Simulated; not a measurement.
## Charge state +1 of V_Li in LiF (Fm-3m)

Aim: the structure, spin and electronic states of V_Li in LiF (Fm-3m) with charge +1. The model is a cell of 64 host atoms with 1 Li taken out.

Program: an electronic-structure code. Level of theory: plane-wave PAW DFT, PBEsol; relaxation and single points of a defect supercell at fixed charge in a uniform background. Results are calculated unless marked as measured.

**1. Starting point**

The cell holds 63 atoms: 31 Li and 32 F. Its edges and angles: a = 8.013 Å, b = 8.013 Å, c = 8.013 Å, α = 90.0°, β = 90.0°, γ = 90.0°. It derives from LiF (space group Fm-3m). Nearest the centre at fractional (0.500, 0.500, 0.500): F31 at 2.00 Å, F62 at 2.00 Å, F61 at 2.00 Å, F60 at 2.00 Å, F53 at 2.00 Å, F46 at 2.00 Å, Li19 at 2.83 Å, Li12 at 2.83 Å. The cell carries charge +1.

Structure file:

```xyz
63
Lattice="8.0132 0.0000 0.0000 0.0000 8.0132 0.0000 0.0000 0.0000 8.0132" Properties=species:S:1:pos:R:3 pbc="T T T"
Li    0.0000    0.0000    0.0000
Li    0.0000    2.0033    2.0033
Li    2.0033    0.0000    2.0033
Li    2.0033    2.0033    0.0000
F     0.0000    0.0000    2.0033
F     0.0000    2.0033    0.0000
F     2.0033    0.0000    0.0000
F     2.0033    2.0033    2.0033
Li    0.0000    0.0000    4.0066
Li    0.0000    2.0033    6.0099
Li    2.0033    0.0000    6.0099
Li    2.0033    2.0033    4.0066
F     0.0000    0.0000    6.0099
F     0.0000    2.0033    4.0066
F     2.0033    0.0000    4.0066
F     2.0033    2.0033    6.0099
Li    0.0000    4.0066    0.0000
Li    0.0000    6.0099    2.0033
Li    2.0033    4.0066    2.0033
Li    2.0033    6.0099    0.0000
F     0.0000    4.0066    2.0033
F     0.0000    6.0099    0.0000
F     2.0033    4.0066    0.0000
F     2.0033    6.0099    2.0033
Li    0.0000    4.0066    4.0066
Li    0.0000    6.0099    6.0099
Li    2.0033    4.0066    6.0099
Li    2.0033    6.0099    4.0066
F     0.0000    4.0066    6.0099
F     0.0000    6.0099    4.0066
F     2.0033    4.0066    4.0066
F     2.0033    6.0099    6.0099
Li    4.0066    0.0000    0.0000
Li    4.0066    2.0033    2.0033
Li    6.0099    0.0000    2.0033
Li    6.0099    2.0033    0.0000
F     4.0066    0.0000    2.0033
F     4.0066    2.0033    0.0000
F     6.0099    0.0000    0.0000
F     6.0099    2.0033    2.0033
Li    4.0066    0.0000    4.0066
Li    4.0066    2.0033    6.0099
Li    6.0099    0.0000    6.0099
Li    6.0099    2.0033    4.0066
F     4.0066    0.0000    6.0099
F     4.0066    2.0033    4.0066
F     6.0099    0.0000    4.0066
F     6.0099    2.0033    6.0099
Li    4.0066    4.0066    0.0000
Li    4.0066    6.0099    2.0033
Li    6.0099    4.0066    2.0033
Li    6.0099    6.0099    0.0000
F     4.0066    4.0066    2.0033
F     4.0066    6.0099    0.0000
F     6.0099    4.0066    0.0000
F     6.0099    6.0099    2.0033
Li    4.0066    6.0099    6.0099
Li    6.0099    4.0066    6.0099
Li    6.0099    6.0099    4.0066
F     4.0066    4.0066    6.0099
F     4.0066    6.0099    4.0066
F     6.0099    4.0066    4.0066
F     6.0099    6.0099    6.0099
```

The host's dielectric constants go in as inputs: 2.09 for the electrons alone, 9.46 with the ions, from a response run on this crystal (DFPT, PBEsol) at that run's own cell.

The cell's shortest repeat is 8.0 Å.

The run is spin-polarised, with the moment locked to 2 μB.

**2. Relaxation, PBEsol**

Random displacements of about 0.05 Å break the site symmetry at the start, so that the relaxation can reach a distorted minimum if there is one. Forces are taken at one point at (¼, ¼, ¼). The cell holds 1 electron fewer than the neutral one, with a uniform background that keeps it neutral on the whole. The moment is locked at 2 μB to get this spin state; other moments, where tried, are runs of their own.

qp1_M2.relax/input.yaml reads:

```yaml
crystal:
  lattice:
    - [4.0065877, 0.0, 0.0]
    - [0.0, 4.0065877, 0.0]
    - [0.0, 0.0, 4.0065877]
  atoms:
    - { symbol: Li, position: [0.0, 0.0, 0.0] }
    - { symbol: Li, position: [0.0, 0.5, 0.5] }
    - { symbol: Li, position: [0.5, 0.0, 0.5] }
    - { symbol: Li, position: [0.5, 0.5, 0.0] }
    - { symbol: F, position: [0.0, 0.0, 0.5] }
    - { symbol: F, position: [0.0, 0.5, 0.0] }
    - { symbol: F, position: [0.5, 0.0, 0.0] }
    - { symbol: F, position: [0.5, 0.5, 0.5] }
  supercell: [2, 2, 2]
  defects: [{ vacancy: 56 }]
total_charge: 1
basis:
  ecutwfc: 420
  xc_grid: 2
hamiltonian:
  xc: pbesol
  pseudopotentials: { kind: paw, paw: { folder: soft_1 }, xc_functional: pbe }
kpoints:
  mp_grid: { grid: [1, 1, 1], shift: [0.25, 0.25, 0.25] }
magnetization:
  spin_polarized: true
  initial_magnetization: 2
  spin_locking: { lock_magnetization: hard }
scf:
  occupations: { method: fixed }
  max_iter: 60
output:
  forces: true
  charged_corrections: { epsilon: 2.09, static_epsilon: 9.46 }
relax:
  f_tol: 0.02
  max_steps: 80
  random_displacement: { amplitude: 0.05, seed: 3713 }
checkpoint:
  write: "../qp1_M2.relax.run"
  compress: false
  write_wavefunctions: true
  write_every: 100000
```

The run is started by

```sh
$ dft run input.yaml --threads 4 --pin off --max-ram 7536MiB --backend cpu --events-out ev --progress --plain --runs-dir out
```

Numbers of over 12 decimals in the logs are rounded to 6 here.

The log of the run:

```text
[... repeated set-up lines and file paths are left out, and long positions are rounded to six places ...]
Engine: dft, aarch64-unknown-linux-gnu
Pseudopotentials: kind: paw
Pseudopotential: Li, paw, valence charge 3, recommended cutoff 420 eV (normal), soft_1/Li.paw
Pseudopotential: F, paw, valence charge 7, recommended cutoff 420 eV (normal), soft_1/F.paw
Functional definition: PBEsol
  exchange = pbesol_x
  correlation = pbesol_c
Crystal: 63 atoms, lattice volume = 514.534 Å³
Basis set: ecut = 420 eV, 10059 PW (Γ), exchange–correlation on 108×108×108 points (8 copies of the dense FFT grid, shifted against one another)
Bands: 222, of which v1, the nominal top of the filled ones, is band 158 counted from 1 (157 counted from 0)
Symmetry: 1 space group operations
k-points: 1
Non-local potential: Li, projectors of the file, l = 0: 3, l = 1: 2, l = 2: 1
Non-local potential: F, projectors of the file, l = 0: 2, l = 1: 2, l = 2: 1
PAW form: soft (Blöchl's): semilocal exchange-correlation on the pseudo side does not see the compensation charge
PAW frozen core: F, regenerated for the run's functional, and the local potential with it (the file was generated under x = pbe(κ = 0.804, μ = 0.219515), c = pbe(β = 0.066725))
PAW one-centre angular grid: Li, 110 points (default); XC on 64 Gauss nodes
PAW one-centre angular grid: F, 110 points (default); XC on 64 Gauss nodes
Initial density: superposition of atomic densities (chi_scale 0.1, normalization cell, long waves kept (reshape's long-wave potential 0.29 eV rms))
Starting moments: Σ|m| = 2 μB on 63 of 63 sites
Initial wavefunctions: pseudopotential atomic-orbital guess
Functional: x = pbesol(κ = 0.804, μ = 0.123457), c = pbesol(β = 0.046)
SCF iter   1: F=—  HF=-31999.767557 eV  |F-HF|=—  |Δ(HF+E_count)|=         —  Δρ=5.01e-2 (↑2.70e-2 ↓5.01e-2)  dr2=2.10e1  dr2_m=1.63e0  M=2.000 μB ∫|m|=2.066 μB  β_m=0.30  ethr=3.10e-3  ⟨swp⟩=5.0  Hψ=1384  notcnv=0  defer=114
preconditioner: auto → Resta (q_TF=auto, 2.515 Å⁻¹)  ε∞=2.8  [insulator: Δε(μ)=0.093 eV  Ē_g=19.678 eV  n_scr=146 (ndim 8)  ℏωp=26.1 eV  f_vac=0.000  ε∞_Penn≈2.8]
spin=Collinear: Resta preconditioning applied to the charge; magnetization (m = ρ↑ − ρ↓) channel mixes plain (no charge-response kernel on spin).
SCF iter   2: F=—  HF=-31999.800088 eV  |F-HF|=—  |Δ(HF+E_count)|=   3.25e-2  Δρ=4.54e-2 (↑2.09e-2 ↓4.54e-2)  dr2=1.49e1  dr2_m=1.76e0  M=2.000 μB ∫|m|=2.100 μB  β_m=0.38  ethr=3.10e-3  ⟨swp⟩=2.0  Hψ=631  notcnv=0  defer=119
SCF iter   3: F=—  HF=-32001.117712 eV  |F-HF|=—  |Δ(HF+E_count)|=    1.32e0  Δρ=4.38e-2 (↑1.68e-2 ↓4.38e-2)  dr2=1.33e1  dr2_m=1.62e0  M=2.000 μB ∫|m|=2.118 μB  β_m=0.35  ethr=3.10e-3  ⟨swp⟩=2.0  Hψ=724  notcnv=0  defer=119
SCF iter   4: F=—  HF=-32001.084725 eV  |F-HF|=—  |Δ(HF+E_count)|=   3.30e-2  Δρ=3.40e-2 (↑7.68e-3 ↓3.40e-2)  dr2=8.55e0  dr2_m=1.12e0  M=2.000 μB ∫|m|=2.210 μB  β_m=0.49  ethr=3.10e-3  ⟨swp⟩=2.0  Hψ=433  notcnv=0  defer=120
SCF iter   5: F=—  HF=-32000.735703 eV  |F-HF|=—  |Δ(HF+E_count)|=   3.49e-1  Δρ=2.57e-2 (↑7.42e-3 ↓2.57e-2)  dr2=4.47e0  dr2_m=6.13e-1  M=2.000 μB ∫|m|=2.130 μB  β_m=0.43  ethr=2.71e-3  ⟨swp⟩=2.0  Hψ=483  notcnv=0  defer=118
SCF iter   6: F=—  HF=-32000.734275 eV  |F-HF|=—  |Δ(HF+E_count)|=   1.43e-3  Δρ=3.00e-2 (↑4.34e-3 ↓3.00e-2)  dr2=5.51e0  dr2_m=9.16e-1  M=2.000 μB ∫|m|=2.175 μB  β_m=0.31  ethr=1.42e-3  ⟨swp⟩=2.0  Hψ=337  notcnv=0  defer=122
SCF iter   7: F=—  HF=-32000.385831 eV  |F-HF|=—  |Δ(HF+E_count)|=   3.48e-1  Δρ=1.25e-2 (↑2.32e-3 ↓1.25e-2)  dr2=6.91e-1  dr2_m=1.72e-1  M=2.000 μB ∫|m|=2.117 μB  β_m=0.33  ethr=1.42e-3  ⟨swp⟩=2.0  Hψ=401  notcnv=0  defer=117
SCF iter   8: F=—  HF=-32000.403906 eV  |F-HF|=—  |Δ(HF+E_count)|=   1.81e-2  Δρ=1.46e-2 (↑1.75e-3 ↓1.46e-2)  dr2=9.74e-1  dr2_m=2.45e-1  M=2.000 μB ∫|m|=2.135 μB  β_m=0.30  ethr=2.19e-4  ⟨swp⟩=2.0  Hψ=398  notcnv=0  defer=124
SCF iter   9: F=—  HF=-32000.387976 eV  |F-HF|=—  |Δ(HF+E_count)|=   1.59e-2  Δρ=7.26e-3 (↑1.83e-3 ↓7.26e-3)  dr2=2.75e-1  dr2_m=5.97e-2  M=2.000 μB ∫|m|=2.121 μB  β_m=0.29  ethr=2.19e-4  ⟨swp⟩=2.0  Hψ=335  notcnv=0  defer=124
SCF iter  10: F=—  HF=-32000.397264 eV  |F-HF|=—  |Δ(HF+E_count)|=   9.29e-3  Δρ=1.05e-2 (↑1.26e-3 ↓1.05e-2)  dr2=6.18e-1  dr2_m=1.25e-1  M=2.000 μB ∫|m|=2.128 μB  β_m=0.23  ethr=8.69e-5  ⟨swp⟩=2.0  Hψ=335  notcnv=0  defer=124
SCF iter  11: F=—  HF=-32000.388561 eV  |F-HF|=—  |Δ(HF+E_count)|=   8.70e-3  Δρ=8.03e-3 (↑1.00e-3 ↓8.03e-3)  dr2=2.99e-1  dr2_m=7.17e-2  M=2.000 μB ∫|m|=2.131 μB  β_m=0.19  ethr=8.69e-5  ⟨swp⟩=2.0  Hψ=335  notcnv=0  defer=124
SCF iter  12: F=—  HF=-32000.381320 eV  |F-HF|=—  |Δ(HF+E_count)|=   7.24e-3  Δρ=5.69e-3 (↑7.99e-4 ↓5.69e-3)  dr2=1.89e-1  dr2_m=3.55e-2  M=2.000 μB ∫|m|=2.128 μB  β_m=0.17  ethr=8.69e-5  ⟨swp⟩=1.5  Hψ=333  notcnv=0  defer=114
SCF iter  13: F=—  HF=-32000.379134 eV  |F-HF|=—  |Δ(HF+E_count)|=   2.19e-3  Δρ=4.66e-3 (↑5.37e-4 ↓4.66e-3)  dr2=1.10e-1  dr2_m=2.59e-2  M=2.000 μB ∫|m|=2.127 μB  β_m=0.15  ethr=5.99e-5  ⟨swp⟩=1.5  Hψ=332  notcnv=0  defer=113
SCF iter  14: F=—  HF=-32000.378708 eV  |F-HF|=—  |Δ(HF+E_count)|=   4.26e-4  Δρ=2.65e-3 (↑4.02e-4 ↓2.65e-3)  dr2=2.95e-2  dr2_m=8.89e-3  M=2.000 μB ∫|m|=2.126 μB  β_m=0.15  ethr=3.47e-5  ⟨swp⟩=1.0  Hψ=331  notcnv=0  defer=113
SCF iter  15: F=—  HF=-32000.378832 eV  |F-HF|=—  |Δ(HF+E_count)|=   1.25e-4  Δρ=1.49e-3 (↑3.20e-4 ↓1.49e-3)  dr2=9.31e-3  dr2_m=2.69e-3  M=2.000 μB ∫|m|=2.129 μB  β_m=0.15  ethr=9.33e-6  ⟨swp⟩=1.5  Hψ=332  notcnv=0  defer=118
SCF iter  16: F=—  HF=-32000.380140 eV  |F-HF|=—  |Δ(HF+E_count)|=   1.31e-3  Δρ=3.46e-3 (↑2.90e-4 ↓3.46e-3)  dr2=6.12e-2  dr2_m=1.40e-2  M=2.000 μB ∫|m|=2.130 μB  β_m=0.11  ethr=2.95e-6  ⟨swp⟩=1.0  Hψ=444  notcnv=0  defer=115  recentre
SCF iter  17: F=—  HF=-32000.379700 eV  |F-HF|=—  |Δ(HF+E_count)|=   4.40e-4  Δρ=7.08e-4 (↑2.45e-4 ↓7.08e-4)  dr2=2.06e-3  dr2_m=6.24e-4  M=2.000 μB ∫|m|=2.129 μB  β_m=0.17  ethr=2.95e-6  ⟨swp⟩=1.0  Hψ=331  notcnv=0  defer=115
SCF iter  18: F=—  HF=-32000.379927 eV  |F-HF|=—  |Δ(HF+E_count)|=   2.28e-4  Δρ=1.67e-3 (↑1.39e-4 ↓1.67e-3)  dr2=1.21e-2  dr2_m=3.28e-3  M=2.000 μB ∫|m|=2.129 μB  β_m=0.09  ethr=6.52e-7  ⟨swp⟩=1.0  Hψ=331  notcnv=0  defer=117  recentre
SCF iter  19: F=—  HF=-32000.379796 eV  |F-HF|=—  |Δ(HF+E_count)|=   1.31e-4  Δρ=5.24e-4 (↑1.11e-4 ↓5.24e-4)  dr2=1.22e-3  dr2_m=3.26e-4  M=2.000 μB ∫|m|=2.129 μB  β_m=0.10  ethr=6.52e-7  ⟨swp⟩=1.0  Hψ=331  notcnv=0  defer=119
SCF iter  20: F=—  HF=-32000.379811 eV  |F-HF|=—  |Δ(HF+E_count)|=   1.52e-5  Δρ=1.37e-4 (↑6.41e-5 ↓1.37e-4)  dr2=7.62e-5  dr2_m=2.47e-5  M=2.000 μB ∫|m|=2.129 μB  β_m=0.17  ethr=3.85e-7  ⟨swp⟩=1.0  Hψ=331  notcnv=0  defer=124
[...]
SCF 1 converged in 30 iterations: F = -32000.379816 eV  dr2 = 2.10e-7
  greatest PAW one-centre occupation: 1.000 electrons in one spin orbital (limit 2), on the Li atom at site 25 (counted from 0), in its partial waves of l = 0
relax step   1: F+E_penalty+E_count = -32000.37981607 eV  Δ(F+E_penalty+E_count) = +0.000e0 eV  max|allowed force component| = 5.766e-1 eV/Å  Δτ_max = 0.0000 Å  (30 SCF iters, dr2 threshold 1.00e-5 eV, accepted)
[... the SCF cycles and remarks between the steps are left out from here to the last step ...]
relax step   2: F+E_penalty+E_count = -32000.63664042 eV  Δ(F+E_penalty+E_count) = -2.568e-1 eV  max|allowed force component| = 3.590e-1 eV/Å  Δτ_max = 0.0624 Å  (46 SCF iters, dr2 threshold 2.08e-5 eV, accepted)
relax step   3: F+E_penalty+E_count = -32000.91234936 eV  Δ(F+E_penalty+E_count) = -2.757e-1 eV  max|allowed force component| = 9.438e-2 eV/Å  Δτ_max = 0.0889 Å  (41 SCF iters, dr2 threshold 8.06e-6 eV, accepted)
relax step   4: F+E_penalty+E_count = -32000.93435503 eV  Δ(F+E_penalty+E_count) = -2.201e-2 eV  max|allowed force component| = 2.362e-2 eV/Å  Δτ_max = 0.0287 Å  (37 SCF iters, dr2 threshold 6.16e-7 eV, accepted)
relax step   5: F+E_penalty+E_count = -32000.93713648 eV  Δ(F+E_penalty+E_count) = -2.781e-3 eV  max|allowed force component| = 1.785e-2 eV/Å  Δτ_max = 0.0093 Å  (45 SCF iters, accepted)
relax step   6: F+E_penalty+E_count = -32000.93665262 eV  Δ(F+E_penalty+E_count) = +4.839e-4 eV  max|allowed force component| = 1.821e-2 eV/Å  Δτ_max = 0.0177 Å  (34 SCF iters, rejected (line search))
Initial density: read from a saved state, or passed on in memory by an earlier SCF of this step, an earlier step, the calling program or the single point that the run made first
iter 1 solved again at ethr=3.18e-8 eV; its pass at ethr=3.10e-3 eV (dr2=1.01e-4 eV) is discarded
SCF iter   1: F=—  HF=-32000.936374 eV  |F-HF|=—  |Δ(HF+E_count)|=         —  Δρ=1.05e-6 (↑1.82e-7 ↓1.05e-6)  dr2=4.92e-9  dr2_m=1.31e-9  M=2.000 μB ∫|m|=2.130 μB  β_m=0.30  ethr=3.18e-8  ⟨swp⟩=3.0  Hψ=2260  notcnv=0  defer=122
eigensolver tolerance schedule: the retry pair's looser diagonalisation over-reported the residual by 20444.36 of it (diagonalisation noise at 0.27 of the residual, at the tolerance the schedule requests for it); [...]
SCF iter   2: F=—  HF=-32000.937137 eV  |F-HF|=—  |Δ(HF+E_count)|=   7.63e-4  Δρ=4.14e-5 (↑2.21e-7 ↓4.14e-5)  dr2=8.72e-6  dr2_m=2.01e-6  M=2.000 μB ∫|m|=2.130 μB  β_m=0.30  ethr=1.56e-12  ⟨swp⟩=4.0  Hψ=1122  notcnv=0
SCF iter   3: F=—  HF=-32000.937136 eV  |F-HF|=—  |Δ(HF+E_count)|=   2.35e-8  Δρ=1.48e-5 (↑1.31e-7 ↓1.48e-5)  dr2=1.12e-6  dr2_m=2.58e-7  M=2.000 μB ∫|m|=2.130 μB  β_m=0.16  ethr=1.56e-12  ⟨swp⟩=2.0  Hψ=526  notcnv=0  defer=116
SCF iter   4: F=-32000.937136 eV  HF=-32000.937136 eV  |F-HF|=5.75e-10  |Δ(HF+E_count)|=   3.89e-9  Δρ=4.69e-7 (↑1.12e-7 ↓4.69e-7)  dr2=8.08e-10  dr2_m=2.79e-10  M=2.000 μB ∫|m|=2.130 μB  ethr=1.56e-12  ⟨swp⟩=1.0  Hψ=786  notcnv=0
SCF 7 converged in 4 iterations: F = -32000.937136 eV  dr2 = 8.08e-10
relax step   7: F+E_penalty+E_count = -32000.93713648 eV  Δ(F+E_penalty+E_count) = +1.019e-10 eV  max|allowed force component| = 1.785e-2 eV/Å  Δτ_max = 0.0000 Å  (4 SCF iters, accepted)
NSCF: frozen V_eff on 1 k-points
the search or the solves at the SCF's close seem to have found levels that the self-consistency loop had missed (the run counts 2). By its estimate they hold under 1e-12 electrons; where the run keeps them, the occupations were computed again with them
SCF converged after 4 iterations
Magnetization: 2.0000 μB (159.0000 up, 157.0000 down)
Absolute magnetization: 2.1297 μB (∫|ρ↑−ρ↓|, with the PAW one-centre terms)
Spin contamination: 0.0009 ħ² per cell (⟨S²⟩ above its minimum at these occupations)
Per-site moments (μB) at R_I (Å): [(-0.000157639, 0.825874), (-0.000339274, 0.823981), (-0.000341101, 0.824006), [... 60 left out ...]
Free energy (F): -32000.937136 eV
Harris-Foulkes:  -32000.937136 eV  (|F-HF|=5.75e-10)
Internal energy: -32000.937136 eV  (E = F + TS)
E sigma→0 (E₀):  -32000.937136 eV
Fermi energy:    0.770188 (↑ 0.627949, ↓ 0.770188) eV
--- Per-component energies (eV) ---
  E_band       = -3716.107740
  E_kinetic    = 6858.819411
  E_local      = -20804.654110  (includes V_loc(G=0)·N_el)
  E_nonlocal   = 2199.361971
  E_hartree    = 7192.285162
  E_xc         = -2723.384486
  E_vxc        = -3517.635629  (∫ρ·V_xc dr)
  E_paw        = -7041.065717  (= ΣΔE_a)
  E_vpaw       = -2836.600774  (= ΣTr[D̂ρ^β])
  E_aug_tail   = 0.030924  (compensation charges beyond the density's cutoff)
  E_ewald      = -17683.688456
  E_core_change = 1.358165  (= ΣΔE_core)
  E_smearing   = -0.000000  (= −TS)
  E_closure    = -0.000000  (closes the sum)
  E_deformation_potential = 15.464402  (in the stress; not in F)
  Σ components = -32000.937136   (vs F -32000.937136, Δ=0.00e0)
--- Forces (eV/Å), atoms counted from 1 ---
  atom   1  Li     0.00023635     0.00024344     0.00009530
  atom   2  Li    -0.01142223    -0.00798668    -0.00870518
  [... 9 atoms left out ...]
  atom  12  Li     0.00257096     0.00164929     0.01781289
  [... 6 atoms left out ...]
  atom  19  Li     0.00530432     0.01545835     0.00671400
  [... 11 atoms left out ...]
  atom  31  F     -0.00048906    -0.00326659    -0.00452690
  [... 10 atoms left out ...]
  atom  42  Li    -0.00177140     0.00208425    -0.00122893
  [... 1 atom left out ...]
  atom  44  Li    -0.00119718     0.00190545    -0.00062606
  [... 1 atom left out ...]
  atom  46  F     -0.00329904    -0.00032481    -0.00257964
  [... 6 atoms left out ...]
  atom  53  F     -0.00589511    -0.00395529    -0.00043877
  [... 6 atoms left out ...]
  atom  60  F      0.00351059     0.00259446    -0.00023606
  atom  61  F      0.00350497     0.00109721     0.00359304
  atom  62  F      0.00007688     0.00277382     0.00435384
  [... 1 atom left out ...]
  max |Σ_I F_I| component: 7.07e-5 eV/Å
--- Charged-cell corrections in eV (Makov–Payne, q = +1.000 e, ε = 9.460) ---
  F (periodic)     = -32000.937136  (uncorrected; the corrections below are reported, never added to it)
  E_corr1          = +0.269483  (monopole, q²α_M/2εL)
  F Makov-Payne    = -32000.667654  (F + E_corr1; no measured alignment; for a localised charge, not one spread in a band: unchecked)
  no potential alignment in this run, which stands beside a crystal: run the host's input off dft write-host-input, and read the two finished runs by dft place-levels (neither reads a slab, a wire or a sheet, whose cell leaves a vacuum)
--- Band table (eV) ---
  k-point 0 ↑: bands = ["-39.3042", "-39.2892", "-39.2844", "-39.2838", [... 214 left out ...] "17.8927", "18.6031", "18.6054", "18.6648"]
  k-point 0 ↓: bands = ["-39.3051", "-39.2902", "-39.2854", "-39.2848", [... 214 left out ...] "17.9097", "18.6093", "18.6115", "18.6769"]
--- Relaxed structure (7 steps of the walk, 6 accepted, 0 SCFs on fresh bases) ---
  F+E_penalty+E_count = -32000.93713648 eV   max|allowed force component| = 1.785e-2 eV/Å
  atoms:
    - { symbol: Li, position: [0.000367, -0.000649, 0.000158] }
    - { symbol: Li, position: [-0.000227, 0.249818, 0.250737] }
    [... 9 atoms left out ...]
    - { symbol: Li, position: [0.256751, 0.255733, 0.499889] }
    [... 6 atoms left out ...]
    - { symbol: Li, position: [0.256440, 0.499312, 0.256155] }
    [... 11 atoms left out ...]
    - { symbol: F, position: [0.238968, 0.499537, 0.500249] }
    [... 10 atoms left out ...]
    - { symbol: Li, position: [0.500497, 0.256297, 0.743275] }
    [... 1 atom left out ...]
    - { symbol: Li, position: [0.743433, 0.256327, 0.500192] }
    [... 1 atom left out ...]
    - { symbol: F, position: [0.500566, 0.237970, 0.500216] }
    [... 6 atoms left out ...]
    - { symbol: F, position: [0.500505, 0.499528, 0.238654] }
    [... 6 atoms left out ...]
    - { symbol: F, position: [0.500305, 0.499231, 0.761730] }
    - { symbol: F, position: [0.500173, 0.760677, 0.500078] }
    - { symbol: F, position: [0.761815, 0.499204, 0.500088] }
    [... 1 atom left out ...]
```

Run time: 3.4 min. Hardware: 4 threads of Arm Neoverse V1, shared host; peak memory 1.5 GiB; 13 min of CPU time.

Step by step:

| step | energy less that of the first step (eV) | largest force component (eV/Å) |
| --- | --- | --- |
| 1 | 0.0000 | 0.5766 |
| 2 | -0.2568 | 0.3590 |
| 3 | -0.5325 | 0.0944 |
| 4 | -0.5545 | 0.0236 |
| 5 | -0.5573 | 0.0179 |
| 6 | -0.5568 | 0.0182 |
| 7 | -0.5573 | 0.0179 |

Relaxation step 6 was tried and not accepted.

The atoms that moved most (Å, from the sites as typed, ahead of the random displacement, the mean shift of all atoms taken out):

| atom | dx | dy | dz | length |
| --- | --- | --- | --- | --- |
| F60 | -0.001 | -0.001 | 0.093 | 0.093 |
| F53 | 0.001 | 0.001 | -0.092 | 0.092 |
| F62 | 0.092 | -0.001 | -0.001 | 0.092 |
| F31 | -0.091 | 0.001 | 0.001 | 0.091 |
| F46 | 0.002 | -0.091 | 0.000 | 0.091 |
| F61 | -0.002 | 0.091 | -0.001 | 0.091 |
| Li51 | -0.056 | 0.000 | 0.056 | 0.079 |
| Li44 | -0.056 | 0.056 | 0.000 | 0.079 |

The largest force component ends at 0.0179 eV/Å, within the tolerance of 0.02 eV/Å. The energy fell by 0.56 eV, counted from the randomly displaced start.

Neighbours of the ideal centre at the end:

| atom | distance (Å) |
| --- | --- |
| F61 | 2.089 |
| F31 | 2.092 |
| F53 | 2.094 |
| F60 | 2.097 |
| F62 | 2.098 |
| F46 | 2.100 |
| Li28 | 2.749 |
| Li50 | 2.750 |
| Li27 | 2.753 |
| Li51 | 2.755 |
| Li42 | 2.759 |
| Li44 | 2.760 |
| Li59 | 2.760 |
| Li57 | 2.761 |
| Li19 | 2.762 |
| Li12 | 2.762 |

(Continued in part 2 of 2.)

[Logs are printed without paths, hosts, clocks, repeated set-up lines and the standing remarks that a program may print on its own settings, such as how far it seeks lower states.]

[Hosts, paths, dates, database ids (printed as entryN), source tags and the programs' standing remarks are cut or masked in the printed files.]

[A defect's name tells the site on which it was built; relaxed atoms can leave that site.]

[For some hosts the program warned that the k-mesh of the response run may be too coarse for force constants and the static dielectric constant; such warnings are not shown here.]
